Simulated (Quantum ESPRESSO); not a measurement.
The system is MgO (Periclase), space group Fm-3m.

```
Mg O
1.0
    -2.08145    0.00000    2.08145
     0.00000    2.08145    2.08145
    -2.08145    2.08145    0.00000
Mg O
1 1
Direct
  0.00000 0.00000 0.00000
  0.50000 0.50000 0.50000
```

Level of theory: DFT LDA, scalar-relativistic, plane waves, GBRV ultrasoft pseudopotentials, in Quantum ESPRESSO 7.5. Run with cutoff 55 Ry, 12×12×12 k-mesh, fixed occupations, response threshold 1.00e-18, field response on, q point (0, 0, 0).

The database entry behind the starting cell differs from later determinations by our own check (about 0.1 % long), so it need not match the best structure at ambient conditions.

**Question.** Give the Born charge (rows field, columns displacement), before the sum rule at this level of theory.

Neutrality makes the Born charges add up to zero. The most electronegative element, O, alone carries negative charge. Mean Born charge (rows field, columns displacement), before the sum rule: Mg1 1.97, O2 -1.97 e.

Born charge (rows field, columns displacement), before the sum rule (e), principal values of the symmetric part by kind of site:

| atom | atoms with these values | low | middle | high | mean |
| --- | --- | --- | --- | --- | --- |
| Mg1 | 1 | 1.97 | 1.97 | 1.97 | 1.97 |
| O2 | 1 | -1.97 | -1.97 | -1.97 | -1.97 |

In full for Mg1:

```
1.97 0.00 0.00
0.00 1.97 0.00
0.00 0.00 1.97
```

Wall times in the study that this comes from, which may hold more runs than are used here (LDA, MgO, 2 atoms, k-mesh 12×12×12, cutoff 55 Ry), all on 4 MPI ranks of Arm Neoverse V2, shared host:

| program | run | wall time |
| --- | --- | --- |
| Quantum ESPRESSO's pw.x | SCF | 3.8 s |
| Quantum ESPRESSO's ph.x | phonons by linear response | 63 s |

Each time is that of one step. Some steps read the files of earlier runs, which need not all be listed here.

[Host names and launcher messages were left out of these logs when they were recorded.]

[Logs are printed without paths, hosts, clocks, repeated set-up lines and the standing remarks that a program may print on its own settings, such as how far it seeks lower states.]

[Hosts, paths, dates, database ids (printed as entryN), source tags and the programs' standing remarks are cut or masked in the printed files.]
